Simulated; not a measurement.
Consider MnHg, space group P4/mmm.

It takes space group P4/mmm (No. 123, tetragonal). Conventional cell: a = 3.288 Å, b = 3.288 Å, c = 3.313 Å, α = 90.00°, β = 90.00°, γ = 90.00°. Nearest to Mn lie 8 Hg at 2.85 Å. Nearest to Hg lie 8 Mn at 2.85 Å. Farther neighbours are not listed.

```
Mn Hg
1.0
     3.28800    0.00000    0.00000
     0.00000    3.28800    0.00000
     0.00000    0.00000    6.62600
Mn Hg
2 2
Direct
  0.50000 0.50000 0.25000
  0.50000 0.50000 0.75000
  0.00000 0.00000 0.00000
  0.00000 0.00000 0.50000
```

Method: PBEsol; plane-wave spin-polarised DFT, collinear, default PAW files, self-consistent single point. Run with cutoff 420 eV, 12×12×6 k-mesh, Fermi-Dirac occupations, smearing width 0.1 eV, search for lower states off, initial order antiferro q=(0,0,1/2) +-, supercell matrix ([1, 0, 0], [0, 1, 0], [0, 0, 2]), start orbitals atoms, starting moments 3.5 -3.5 0 0 μB. Functional: PBEsol. The cell is a database entry; whether it is the phase that this substance takes at low temperature was not checked, so the results belong to this structure alone. The program's own search for lower states was off in the run that this rests on.

**Question.** What does the calculation give for the site moment?

Opposed moments of equal size cancel, so the cell has no net moment. Symmetry leaves 2 kinds of site among the 4 atoms, and equivalent atoms carry values of equal size. Of the site moment by atom, the largest in size is 3.82 μB, on Mn1.

Site moment by atom:

```csv
atom,site moment (μB)
Mn1,3.82
Mn2,-3.82
Hg3,0.00
Hg4,0.00
```

Run time: 17 s on 2 threads of Arm Neoverse V2, shared host (SCF, PBEsol, spin-polarised, MnHg, 4 atoms, k-mesh 12×12×6, cutoff 420 eV).

[Logs and program files are shortened in this print: banners, set-up blocks, solver, clock and traceback lines can be left out without a mark of their own.]

[Logs are printed without paths, hosts, clocks, repeated set-up lines and the standing remarks that a program may print on its own settings, such as how far it seeks lower states.]

[Hosts, paths, dates, database ids (printed as entryN), source tags and the programs' standing remarks are cut or masked in the printed files.]

[Where a cell is said to come from a database of computed structures, the database is the Materials Project.]
